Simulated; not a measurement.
## Angle-resolved view of the (001) face of hcp Re (8-atom slab)

How far below the vacuum do the levels of the (001) face of hcp Re (8-atom slab) lie, and where along the normal do they sit? Spin–orbit coupling is left out of the bands unless a step names it.

Method: DFT, PBEsol, plane-wave PAW, default files, scalar-relativistic.

### Step 1. Set-up

The cell holds 8 atoms: 8 Re. Cell: a = 2.761 Å, b = 2.761 Å, c = 29.604 Å, α = 90.0°, β = 90.0°, γ = 120.0°. It derives from Re. How the cell was made: stoichiometric; both faces alike. Regions: L1, 1 atom (1 Re); L2, 1 atom (1 Re); L3, 1 atom (1 Re); mid, 2 atoms (2 Re); rest, 3 atoms (3 Re). Vacuum lies along c.

### Step 2. Relaxing the atoms

The cut or typed positions aren't at rest, and spectra shift with geometry, so the relaxation comes first. 2 atoms are held to stand for the bulk.

The input, input.yaml:

```yaml
crystal:
  lattice:
    - [2.7608, 0.0, 0.0]
    - [-1.3804, 2.3909229348, 0.0]
    - [0.0, 0.0, 29.6037]
  atoms:
    - { symbol: Re, position: [0.333333333, 0.666666667, 0.763543071] }
    - { symbol: Re, position: [0.666666667, 0.333333333, 0.68824505] }
    - { symbol: Re, position: [0.333333333, 0.666666667, 0.61294703] }
    - { symbol: Re, position: [0.666666667, 0.333333333, 0.53764901] }
    - { symbol: Re, position: [0.333333333, 0.666666667, 0.46235099] }
    - { symbol: Re, position: [0.666666667, 0.333333333, 0.38705297] }
    - { symbol: Re, position: [0.333333333, 0.666666667, 0.31175495] }
    - { symbol: Re, position: [0.666666667, 0.333333333, 0.236456929] }
kpoints:
  mp_grid: { grid: [12, 12, 1] }
scf:
  occupations: { method: fermi_dirac, width: 0.05 }
  n_extra_bands: 8
hamiltonian:
  xc: pbesol
  pseudopotentials: { kind: paw }
output:
  forces: true
  write_potential: true
  volumetric_format: []
relax:
  f_tol: 0.03
  max_steps: 45
  constraints: [{ sites: [3, 4] }]
```

Command:

```sh
$ dft run input.yaml --threads 4 --pin off --max-ram 12288MiB --backend cpu --events-out ev --progress --plain --runs-dir out
```

Numbers of over 12 decimals in the logs are rounded to 6 here.

Log:

```text
scf.n_extra_bands = 8 over 60 filled bands (N_el = 120.0): the run solves 68 bands
Engine: dft, aarch64-unknown-linux-gnu
Pseudopotentials: kind: paw
Pseudopotential: Re, paw, valence charge 15, recommended cutoff 420 eV (normal), Re.paw
Functional definition: PBEsol
  exchange = pbesol_x
  correlation = pbesol_c
Crystal: 8 atoms, lattice volume = 195.410 Å³
Basis set: ecut = 420 eV, 3813 PW (Γ), exchange–correlation on 40×40×400 points (8 copies of the dense FFT grid, shifted against one another)
Bands: 68, of which v1, the nominal top of the filled ones, is band 60 counted from 1 (59 counted from 0)
Symmetry: 12 space group operations
Space group: P-3m1 (ITA 164), of the structure as read, at distance tolerance 5.8e-5 Å
k-points: 19 of 144
Non-local potential: Re, projectors of the file, l = 0: 3, l = 1: 2, l = 2: 2, l = 3: 1
PAW form: soft (Blöchl's): semilocal exchange-correlation on the pseudo side does not see the compensation charge
PAW frozen core: Re, regenerated for the run's functional, and the local potential with it (the file was generated under x = pbe(κ = 0.804, μ = 0.219515), c = pbe(β = 0.066725))
PAW one-centre angular grid: Re, 590 points (default); XC on 64 Gauss nodes
Initial density: superposition of atomic densities (neutral atoms: chi_scale 0, normalization atom), corrected by the library's trained network
Initial wavefunctions: pseudopotential atomic-orbital guess
Functional: x = pbesol(κ = 0.804, μ = 0.123457), c = pbesol(β = 0.046)
SCF iter   1: F=—  HF=-85895.339468 eV  |F-HF|=—  |Δ(HF+E_count)|=         —  Δρ=9.62e-3  dr2=3.20e0  ethr=1.77e-3  ⟨swp⟩=9.0  Hψ=6082  notcnv=0
preconditioner: auto → LDOS  [metal: Δε(μ)=0.013 eV  Ē_g=4.739 eV  σ=0.050 eV  W_gap=0.06  n_scr=22 (ndim 8)  ℏωp=19.9 eV  f_vac=0.355  D(μ)=7.25/eV (n_scr^D=24)  β→1.0]
SCF iter   2: F=—  HF=-85895.297837 eV  |F-HF|=—  |Δ(HF+E_count)|=   4.16e-2  Δρ=3.15e-3  dr2=7.40e-2  ethr=1.77e-3  ⟨swp⟩=1.8  Hψ=1578  notcnv=0
SCF iter   3: F=—  HF=-85895.293472 eV  |F-HF|=—  |Δ(HF+E_count)|=   4.37e-3  Δρ=1.67e-3  dr2=2.19e-2  ethr=6.16e-5  ⟨swp⟩=3.0  Hψ=2537  notcnv=0  defer=21
SCF iter   4: F=—  HF=-85895.289551 eV  |F-HF|=—  |Δ(HF+E_count)|=   3.92e-3  Δρ=3.32e-4  dr2=6.33e-4  ethr=1.83e-5  ⟨swp⟩=2.4  Hψ=2082  notcnv=0  defer=18
SCF iter   5: F=—  HF=-85895.289533 eV  |F-HF|=—  |Δ(HF+E_count)|=   1.81e-5  Δρ=9.99e-5  dr2=1.08e-4  ethr=5.28e-7  ⟨swp⟩=2.6  Hψ=2280  notcnv=0  defer=18
SCF iter   6: F=-85895.289534 eV  HF=-85895.289536 eV  |F-HF|=1.69e-6  |Δ(HF+E_count)|=   3.30e-6  Δρ=3.51e-5  dr2=4.79e-6  ethr=1.87e-8  ⟨swp⟩=12.5  Hψ=13342  notcnv=0
SCF 1 converged in 6 iterations: F = -85895.289534 eV  dr2 = 4.79e-6
  Residual-converged pass: ⟨swp⟩=1.3  Hψ=1374  notcnv=0  max |occ|·‖R‖ = 7.1e-9 eV (tolerance 1.0e-8 eV)  dr2=4.79e-6  dr2_onsite=3.51e-8  max |Δocc| = 5.2e-8
  greatest PAW one-centre occupation: 0.999 electrons in one spin orbital (limit 2), on the Re atom at site 5 (counted from 0), in its partial waves of l = 0
relax step   1: F+E_penalty+E_count = -85895.28953424 eV  Δ(F+E_penalty+E_count) = +0.000e0 eV  max|allowed force component| = 1.266e0 eV/Å  Δτ_max = 0.0000 Å  (6 SCF iters, dr2 threshold 2.25e-5 eV, accepted)
Initial density: handed on by an earlier stage of this run
Initial wavefunctions: those handed on with the density
iter 1 solved again at ethr=3.04e-3 eV; its pass at ethr=3.10e-3 eV (dr2=3.65e0 eV) is discarded
SCF iter   1: F=—  HF=-85895.606556 eV  |F-HF|=—  |Δ(HF+E_count)|=         —  Δρ=1.82e-2  dr2=3.80e0  ethr=3.04e-3  ⟨swp⟩=1.2  Hψ=5184  notcnv=0  defer=1
preconditioner: auto → LDOS  [metal: Δε(μ)=0.031 eV  Ē_g=4.986 eV  σ=0.050 eV  W_gap=0.15  n_scr=22 (ndim 8)  ℏωp=19.9 eV  f_vac=0.368  D(μ)=6.61/eV (n_scr^D=22)  β→1.0]
SCF iter   2: F=—  HF=-85895.689643 eV  |F-HF|=—  |Δ(HF+E_count)|=   8.31e-2  Δρ=1.54e-2  dr2=2.22e0  ethr=3.04e-3  ⟨swp⟩=3.2  Hψ=2237  notcnv=0  defer=3
SCF iter   3: F=—  HF=-85895.305011 eV  |F-HF|=—  |Δ(HF+E_count)|=   3.85e-1  Δρ=2.39e-3  dr2=8.28e-2  ethr=1.85e-3  ⟨swp⟩=2.4  Hψ=2169  notcnv=0  defer=26
SCF iter   4: F=—  HF=-85895.294771 eV  |F-HF|=—  |Δ(HF+E_count)|=   1.02e-2  Δρ=1.25e-3  dr2=1.23e-2  ethr=6.90e-5  ⟨swp⟩=2.3  Hψ=1937  notcnv=0  defer=27
SCF iter   5: F=—  HF=-85895.292242 eV  |F-HF|=—  |Δ(HF+E_count)|=   2.53e-3  Δρ=2.78e-4  dr2=3.22e-4  ethr=1.03e-5  ⟨swp⟩=2.4  Hψ=2070  notcnv=0  defer=27
SCF iter   6: F=—  HF=-85895.292224 eV  |F-HF|=—  |Δ(HF+E_count)|=   1.81e-5  Δρ=1.02e-4  dr2=2.53e-5  ethr=8.33e-8  ⟨swp⟩=12.7  Hψ=14641  notcnv=0
SCF iter   7: F=-85895.292232 eV  HF=-85895.292234 eV  |F-HF|=1.72e-6  |Δ(HF+E_count)|=   9.61e-6  Δρ=2.97e-5  dr2=3.90e-6  ethr=2.11e-8  ⟨swp⟩=13.3  Hψ=12795  notcnv=0
SCF 2 converged in 7 iterations: F = -85895.292232 eV  dr2 = 3.90e-6
  Residual-converged pass: ⟨swp⟩=1.0  Hψ=1368  notcnv=0  max |occ|·‖R‖ = 7.0e-9 eV (tolerance 1.0e-8 eV)  dr2=3.90e-6  dr2_onsite=1.59e-8  max |Δocc| = 1.1e-10
  greatest PAW one-centre occupation: 0.999 electrons in one spin orbital (limit 2), on the Re atom at site 6 (counted from 0), in its partial waves of l = 0
relax step   2: F+E_penalty+E_count = -85895.29223229 eV  Δ(F+E_penalty+E_count) = -2.698e-3 eV  max|allowed force component| = 1.814e0 eV/Å  Δτ_max = 0.1946 Å  (7 SCF iters, dr2 threshold 1.00e-4 eV, accepted)
iter 1 solved again at ethr=2.22e-3 eV; its pass at ethr=3.10e-3 eV (dr2=2.67e0 eV) is discarded
SCF iter   1: F=—  HF=-85895.576373 eV  |F-HF|=—  |Δ(HF+E_count)|=         —  Δρ=9.14e-3  dr2=2.65e0  ethr=2.22e-3  ⟨swp⟩=1.2  Hψ=4291  notcnv=0  defer=10
preconditioner: auto → LDOS  [metal: Δε(μ)=0.009 eV  Ē_g=4.908 eV  σ=0.050 eV  W_gap=0.05  n_scr=22 (ndim 8)  ℏωp=19.9 eV  f_vac=0.365  D(μ)=7.77/eV (n_scr^D=54)  β→1.0]
SCF iter   2: F=—  HF=-85895.530722 eV  |F-HF|=—  |Δ(HF+E_count)|=   4.57e-2  Δρ=4.16e-3  dr2=1.95e-1  ethr=2.21e-3  ⟨swp⟩=2.1  Hψ=1498  notcnv=0  defer=10
SCF iter   3: F=—  HF=-85895.518263 eV  |F-HF|=—  |Δ(HF+E_count)|=   1.25e-2  Δρ=2.72e-3  dr2=7.21e-2  ethr=1.63e-4  ⟨swp⟩=3.2  Hψ=2692  notcnv=0  defer=21
SCF iter   4: F=—  HF=-85895.506804 eV  |F-HF|=—  |Δ(HF+E_count)|=   1.15e-2  Δρ=3.77e-4  dr2=8.25e-4  ethr=6.01e-5  ⟨swp⟩=2.2  Hψ=2015  notcnv=0  defer=23
SCF iter   5: F=—  HF=-85895.506768 eV  |F-HF|=—  |Δ(HF+E_count)|=   3.53e-5  Δρ=1.34e-4  dr2=7.28e-5  ethr=8.33e-8  ⟨swp⟩=13.4  Hψ=15091  notcnv=0
SCF iter   6: F=-85895.506759 eV  HF=-85895.506764 eV  |F-HF|=4.89e-6  |Δ(HF+E_count)|=   4.91e-6  Δρ=5.04e-5  dr2=8.32e-6  ethr=6.07e-8  ⟨swp⟩=13.5  Hψ=13894  notcnv=0
SCF 3 converged in 6 iterations: F = -85895.506759 eV  dr2 = 8.32e-6
relax step   3: F+E_penalty+E_count = -85895.50675863 eV  Δ(F+E_penalty+E_count) = -2.145e-1 eV  max|allowed force component| = 1.228e-1 eV/Å  Δτ_max = 0.0719 Å  (6 SCF iters, dr2 threshold 1.00e-4 eV, accepted)
SCF iter   1: F=—  HF=-85895.512612 eV  |F-HF|=—  |Δ(HF+E_count)|=         —  Δρ=2.89e-3  dr2=1.12e-1  ethr=2.26e-3  ⟨swp⟩=2.1  Hψ=1879  notcnv=0  defer=19
preconditioner: auto → LDOS  [metal: Δε(μ)=0.009 eV  Ē_g=4.879 eV  σ=0.050 eV  W_gap=0.04  n_scr=22 (ndim 8)  ℏωp=19.9 eV  f_vac=0.365  D(μ)=7.87/eV (n_scr^D=54)  β→1.0]
SCF iter   2: F=—  HF=-85895.509942 eV  |F-HF|=—  |Δ(HF+E_count)|=   2.67e-3  Δρ=1.31e-3  dr2=9.21e-3  ethr=9.37e-5  ⟨swp⟩=2.2  Hψ=1782  notcnv=0  defer=26
SCF iter   3: F=—  HF=-85895.508788 eV  |F-HF|=—  |Δ(HF+E_count)|=   1.15e-3  Δρ=4.05e-4  dr2=1.79e-3  ethr=7.68e-6  ⟨swp⟩=3.2  Hψ=2555  notcnv=0  defer=26
SCF iter   4: F=—  HF=-85895.508663 eV  |F-HF|=—  |Δ(HF+E_count)|=   1.26e-4  Δρ=9.53e-5  dr2=7.55e-5  ethr=1.49e-6  ⟨swp⟩=2.6  Hψ=1820  notcnv=0  defer=26
SCF iter   5: F=—  HF=-85895.508516 eV  |F-HF|=—  |Δ(HF+E_count)|=   1.47e-4  Δρ=2.35e-5  dr2=4.22e-6  ethr=6.29e-8  ⟨swp⟩=2.3  Hψ=1870  notcnv=0  defer=26
SCF iter   6: F=-85895.508516 eV  HF=-85895.508516 eV  |F-HF|=1.54e-7  |Δ(HF+E_count)|=   4.04e-7  Δρ=8.40e-6  dr2=3.42e-7  ethr=7.86e-10  ⟨swp⟩=12.9  Hψ=11918  notcnv=0
SCF 4 converged in 6 iterations: F = -85895.508516 eV  dr2 = 3.42e-7
relax step   4: F+E_penalty+E_count = -85895.50851586 eV  Δ(F+E_penalty+E_count) = -1.757e-3 eV  max|allowed force component| = 2.604e-2 eV/Å  Δτ_max = 0.0252 Å  (6 SCF iters, dr2 threshold 9.43e-7 eV, accepted)
iter 1 solved again at ethr=2.88e-10 eV; its pass at ethr=3.10e-3 eV (dr2=3.45e-7 eV) is discarded
SCF iter   1: F=—  HF=-85895.508551 eV  |F-HF|=—  |Δ(HF+E_count)|=         —  Δρ=8.42e-6  dr2=3.48e-7  ethr=2.88e-10  ⟨swp⟩=1.2  Hψ=3198  notcnv=0  defer=26
preconditioner: auto → LDOS  [metal: Δε(μ)=0.023 eV  Ē_g=4.892 eV  σ=0.050 eV  W_gap=0.11  n_scr=22 (ndim 8)  ℏωp=19.9 eV  f_vac=0.365  D(μ)=7.88/eV (n_scr^D=54)  β→1.0]
SCF iter   2: F=-85895.508516 eV  HF=-85895.508516 eV  |F-HF|=2.53e-8  |Δ(HF+E_count)|=   3.45e-5  Δρ=3.87e-6  dr2=5.09e-8  ethr=8.33e-11  ⟨swp⟩=9.8  Hψ=11354  notcnv=0
SCF 5 converged in 2 iterations: F = -85895.508516 eV  dr2 = 5.09e-8
relax step   5: F+E_penalty+E_count = -85895.50851610 eV  Δ(F+E_penalty+E_count) = -2.417e-7 eV  max|allowed force component| = 2.616e-2 eV/Å  Δτ_max = 0.0000 Å  (2 SCF iters, accepted)
NSCF: frozen V_eff on 19 k-points
the band table was solved once a step of the walk had ended and its energy, with any forces and stress, was formed, with the checks that follow a solve (6124 applications of the Hamiltonian). They found nothing against the state; the energy, forces and stress were not computed again (output.eigenvalues in the input reference)
WARN: The output density's exchange-correlation potential varies sharply where the density is thin. Do not read a vacuum level from v_tot or v_xc, or from such a field of the output density. On a cell that repeats whose density bears no net charge and no dipole along the vacuum's axis use v_es (v_loc + v_h of the components); under efield.dipole_correction with no amplitude use v_es + v_field, which holds any externa [...]
SCF converged after 2 iterations
Free energy (F): -85895.508516 eV
Harris-Foulkes:  -85895.508516 eV  (|F-HF|=2.53e-8)
Internal energy: -85895.446449 eV  (E = F + TS)
E sigma→0 (E₀):  -85895.477482 eV
Entropy (-TS):   -0.062067 eV (-7.758 meV/atom)
Fermi energy:    12.372547 eV
--- Per-component energies (eV) ---
  E_band       = -1952.713858
  E_kinetic    = 4329.688124
  E_local      = -168000.092825  (includes V_loc(G=0)·N_el)
  E_nonlocal   = 409.953090
  E_hartree    = 82451.574506
  E_xc         = -3208.133754
  E_vxc        = -2429.964266  (∫ρ·V_xc dr)
  E_paw        = -68248.222086  (= ΣΔE_a)
  E_vpaw       = -1165.462934  (= ΣTr[D̂ρ^β])
  E_aug_tail   = -0.000589  (compensation charges beyond the density's cutoff)
  E_ewald      = 66367.920994
  E_core_change = 1.866092  (= ΣΔE_core)
  E_smearing   = -0.062067  (= −TS)
  E_closure    = 0.000000  (closes the sum)
  Σ components = -85895.508516   (vs F -85895.508516, Δ=0.00e0)
--- Forces (eV/Å), atoms counted from 1 ---
  atom   1  Re    -0.00000000     0.00000000    -0.01793127
  atom   2  Re     0.00000000    -0.00000000    -0.02616486
  atom   3  Re     0.00000000     0.00000000     0.02306507
  atom   4  Re     0.00000000    -0.00000000     0.43503707
  atom   5  Re     0.00000000     0.00000000    -0.43503707
  atom   6  Re     0.00000000    -0.00000000    -0.02306507
  atom   7  Re     0.00000000     0.00000000     0.02616486
  atom   8  Re    -0.00000000    -0.00000000     0.01793127
  max |Σ_I F_I| component: 6.94e-18 eV/Å
--- Band table (eV; the first three rows and the last of 19) ---
  k-point 0: bands = [... 56 lower, 11.1415, 11.1415, 11.3687, 11.3687, 11.5575, 11.5575, 11.9088, 12.8001, ... 4 higher]
  k-point 1: bands = [... 56 lower, 11.2518, 11.3347, 11.4060, 11.4219, 11.5656, 11.7768, 11.9172, 12.3285, ... 4 higher]
  k-point 2: bands = [... 56 lower, 11.5065, 11.5304, 11.6040, 11.6448, 11.8365, 11.8491, 12.0099, 12.1344, ... 4 higher]
  k-point 18: bands = [... 56 lower, 10.8638, 12.2776, 12.2973, 12.3970, 13.0080, 13.8571, 14.7653, 14.9127, ... 4 higher]
--- Relaxed structure (5 steps of the walk, 5 accepted, 0 SCFs on fresh bases) ---
  F+E_penalty+E_count = -85895.50851610 eV   max|allowed force component| = 2.616e-2 eV/Å
  atoms:
    - { symbol: Re, position: [0.333333, 0.666667, 0.758831] }
    - { symbol: Re, position: [0.666667, 0.333333, 0.688378] }
    - { symbol: Re, position: [0.333333, 0.666667, 0.610868] }
    - { symbol: Re, position: [0.666667, 0.333333, 0.537649] }
    - { symbol: Re, position: [0.333333, 0.666667, 0.46235099] }
    - { symbol: Re, position: [0.666667, 0.333333, 0.389132] }
    - { symbol: Re, position: [0.333333, 0.666667, 0.311622] }
    - { symbol: Re, position: [0.666667, 0.333333, 0.241169] }
```

It took 19 s on 4 threads of Arm Neoverse V1, shared host; peak memory 0.7 GiB.

Step by step:

| step | energy less that of the first step (eV) | largest force component (eV/Å) |
| --- | --- | --- |
| 1 | 0.0000 | 1.2661 |
| 2 | -0.0027 | 1.8137 |
| 3 | -0.2172 | 0.1228 |
| 4 | -0.2190 | 0.0260 |
| 5 | -0.2190 | 0.0262 |

Forces are held to the 12 operations that the run works with; a distortion that breaks them can't arise in this run.

The atoms that moved most (Å):

```
atom     dx     dy      dz  length
 Re1  0.000  0.000  -0.140   0.140
 Re8  0.000  0.000   0.140   0.140
 Re3  0.000  0.000  -0.062   0.062
 Re6  0.000  0.000   0.062   0.062
```

This step gave:

```
free energy               : -85895.5085 eV
energy at zero smearing   : -85895.4775 eV
smearing term TS          : 0.06207 eV
Fermi energy              : 12.37 eV
symmetry operations       : 12
work function, upper face : 5.013 eV
work function, lower face : 5.013 eV
```

The relaxation ends 27 meV an atom lower, with a largest force component of 0.026 eV/Å on the free atoms.

### Step 3. Layer-resolved bands, DOS and potential

This is the main run. States are solved along the surface zone's path and weighed by where they lie along the normal, since photoemission sees the top layers.

The input, input.yaml:

```yaml
crystal:
  lattice:
    - [2.7608, 0.0, 0.0]
    - [-1.3804, 2.3909229348, 0.0]
    - [0.0, 0.0, 29.6037]
  atoms:
    - { symbol: Re, position: [0.3333333333, 0.6666666667, 0.7588305605] }
    - { symbol: Re, position: [0.6666666667, 0.3333333333, 0.6883784765] }
    - { symbol: Re, position: [0.3333333333, 0.6666666667, 0.6108684157] }
    - { symbol: Re, position: [0.6666666667, 0.3333333333, 0.53764901] }
    - { symbol: Re, position: [0.3333333333, 0.6666666667, 0.46235099] }
    - { symbol: Re, position: [0.6666666667, 0.3333333333, 0.3891315843] }
    - { symbol: Re, position: [0.3333333333, 0.6666666667, 0.3116215235] }
    - { symbol: Re, position: [0.6666666667, 0.3333333333, 0.2411694395] }
kpoints:
  mp_grid: { grid: [18, 18, 1] }
scf:
  occupations: { method: fermi_dirac, width: 0.05 }
  n_extra_bands: 8
hamiltonian:
  xc: pbesol
  pseudopotentials: { kind: paw }
output:
  forces: true
  write_potential: true
  volumetric_format: []
  efg: { contact_densities: true }
  dos:
    projected: true
    de: 0.05
    e_range: [-30, 12]
    method: { smearing: { sigma: 0.15, scheme: gaussian } }
  eigenstates:
    kpoints:
      - [0.33333333, 0.33333333, 0.0]
      - [0.31666667, 0.31666667, 0.0]
      - [0.3, 0.3, 0.0]
      - [0.28333333, 0.28333333, 0.0]
      - [0.26666667, 0.26666667, 0.0]
      - [0.25, 0.25, 0.0]
      # [... 40 more points ...]
      - [0.36666667, 0.26666667, 0.0]
      - [0.35, 0.3, 0.0]
    e_range: [-8.0, 4.0]
    unfold:
      supercell_matrix: [[1, 0, 0], [0, 1, 0], [0, 0, 1]]
      layers:
        axis: 3
        edges: [0.106052, 0.350376, 0.390792, 0.609208, 0.649623, 0.893948]
```

Log:

```text
[...]
Re: output.efg is read without spin–orbit coupling, which moves field gradients at and beside such atoms by some per cent and up to a factor of two; PAW files take it under magnetization.noncollinear and magnetization.spin_orbit
[...]
Crystal: 8 atoms, lattice volume = 195.410 Å³
Basis set: ecut = 420 eV, 3813 PW (Γ), exchange–correlation on 40×40×400 points (8 copies of the dense FFT grid, shifted against one another)
Bands: 68, of which v1, the nominal top of the filled ones, is band 60 counted from 1 (59 counted from 0)
Symmetry: 12 space group operations
[...]
k-points: 37 of 324
[...]
SCF iter   1: F=—  HF=-85895.609763 eV  |F-HF|=—  |Δ(HF+E_count)|=         —  Δρ=1.09e-2  dr2=4.43e0  ethr=1.77e-3  ⟨swp⟩=8.6  Hψ=11996  notcnv=0  defer=1
[...]
SCF iter   8: F=-85895.531411 eV  HF=-85895.531411 eV  |F-HF|=1.69e-8  |Δ(HF+E_count)|=   1.86e-7  Δρ=5.06e-6  dr2=4.65e-8  ethr=8.33e-11  ⟨swp⟩=15.2  Hψ=24694  notcnv=0
the search or the solves at the SCF's close seem to have found levels that the self-consistency loop had missed (the run counts 1). By its estimate they hold 1.95e-10 electrons. The energies and the density leave them out; if the run goes on with those levels, later outputs use occupations computed again with them
SCF 1 converged in 8 iterations: F = -85895.531411 eV  dr2 = 4.65e-8
[...]
NSCF: frozen V_eff on 48 k-points
[...]
SCF converged after 8 iterations
Free energy (F): -85895.531411 eV
[...]
Internal energy: -85895.481577 eV  (E = F + TS)
E sigma→0 (E₀):  -85895.506494 eV
Entropy (-TS):   -0.049834 eV (-6.229 meV/atom)
Fermi energy:    12.364653 eV
[...]
--- Forces (eV/Å), atoms counted from 1 ---
  atom   1  Re    -0.00000000     0.00000000    -0.02897355
  atom   2  Re    -0.00000000    -0.00000000    -0.01495308
  atom   3  Re    -0.00000000     0.00000000     0.05833667
  atom   4  Re     0.00000000    -0.00000000     0.39205397
  atom   5  Re     0.00000000     0.00000000    -0.39205397
  atom   6  Re    -0.00000000    -0.00000000    -0.05833667
  atom   7  Re     0.00000000     0.00000000     0.01495308
  atom   8  Re     0.00000000    -0.00000000     0.02897355
  max |Σ_I F_I| component: 1.97e-17 eV/Å
--- PAW observables at the nuclei: V_zz in 10²¹ V/m², potentials from the cell's mean, atoms counted from 1 ---
  atom   1  Re V_zz =   +36.926987   η = 0.0000   by run symmetry: allowed
            electrostatic potential = -15129.997079 V   contact ρ = 9531550.127304 e/Å³
  atom   2  Re V_zz =    -4.692725   η = 0.0000   by run symmetry: allowed
            electrostatic potential = -15130.068097 V   contact ρ = 9531524.672677 e/Å³
  atom   3  Re V_zz =    -3.010369   η = 0.0000   by run symmetry: allowed
            electrostatic potential = -15130.029821 V   contact ρ = 9531525.653167 e/Å³
  atom   4  Re V_zz =   -10.572320   η = 0.0000   by run symmetry: allowed
            electrostatic potential = -15130.104935 V   contact ρ = 9531527.526736 e/Å³
  atom   5  Re V_zz =   -10.572320   η = 0.0000   by run symmetry: allowed
            electrostatic potential = -15130.104935 V   contact ρ = 9531527.526736 e/Å³
  atom   6  Re V_zz =    -3.010369   η = 0.0000   by run symmetry: allowed
            electrostatic potential = -15130.029821 V   contact ρ = 9531525.653167 e/Å³
  atom   7  Re V_zz =    -4.692725   η = 0.0000   by run symmetry: allowed
            electrostatic potential = -15130.068097 V   contact ρ = 9531524.672677 e/Å³
  atom   8  Re V_zz =   +36.926987   η = 0.0000   by run symmetry: allowed
            electrostatic potential = -15129.997079 V   contact ρ = 9531550.127304 e/Å³
--- Band table (eV; the first three rows and the last of 37) ---
  k-point 0: bands = [... 56 lower, 11.1257, 11.1257, 11.3539, 11.3539, 11.5473, 11.5473, 11.9022, 12.7891, ... 4 higher]
  k-point 1: bands = [... 56 lower, 11.2136, 11.2560, 11.3202, 11.4240, 11.4444, 11.6464, 11.9396, 12.6076, ... 4 higher]
  k-point 2: bands = [... 56 lower, 11.2690, 11.4455, 11.4580, 11.5335, 11.6860, 11.7829, 11.9279, 12.0537, ... 4 higher]
  k-point 36: bands = [... 56 lower, 10.8460, 12.2669, 12.2873, 12.3888, 12.9967, 13.8447, 14.7530, 14.8999, ... 4 higher]
```

Wall time 21 s (4 threads); peak memory 0.92 GiB; 80 s of CPU time.

This step gave:

* free energy: -85895.5314 eV
* energy at zero smearing: -85895.5065 eV
* smearing term TS: 0.04983 eV
* Fermi energy: 12.36 eV
* zero of energy: Fermi level
* share of occupied states in no projected shell: 0.0211 of the occupied states in the window
* DOS at the Fermi level: 6.075 states/eV/cell
* work function, upper face: 5.040 eV
* work function, lower face: 5.040 eV

[end of part 1 of 2]

[Logs are printed without paths, hosts, clocks, repeated set-up lines and the standing remarks that a program may print on its own settings, such as how far it seeks lower states.]

[Hosts, paths, dates, database ids (printed as entryN), source tags and the programs' standing remarks are cut or masked in the printed files.]

[Maps of the electrostatic potential energy from the program leave out the sawtooth potential of an applied field or a dipole correction, so their vacuum need not be flat; work functions include it.]
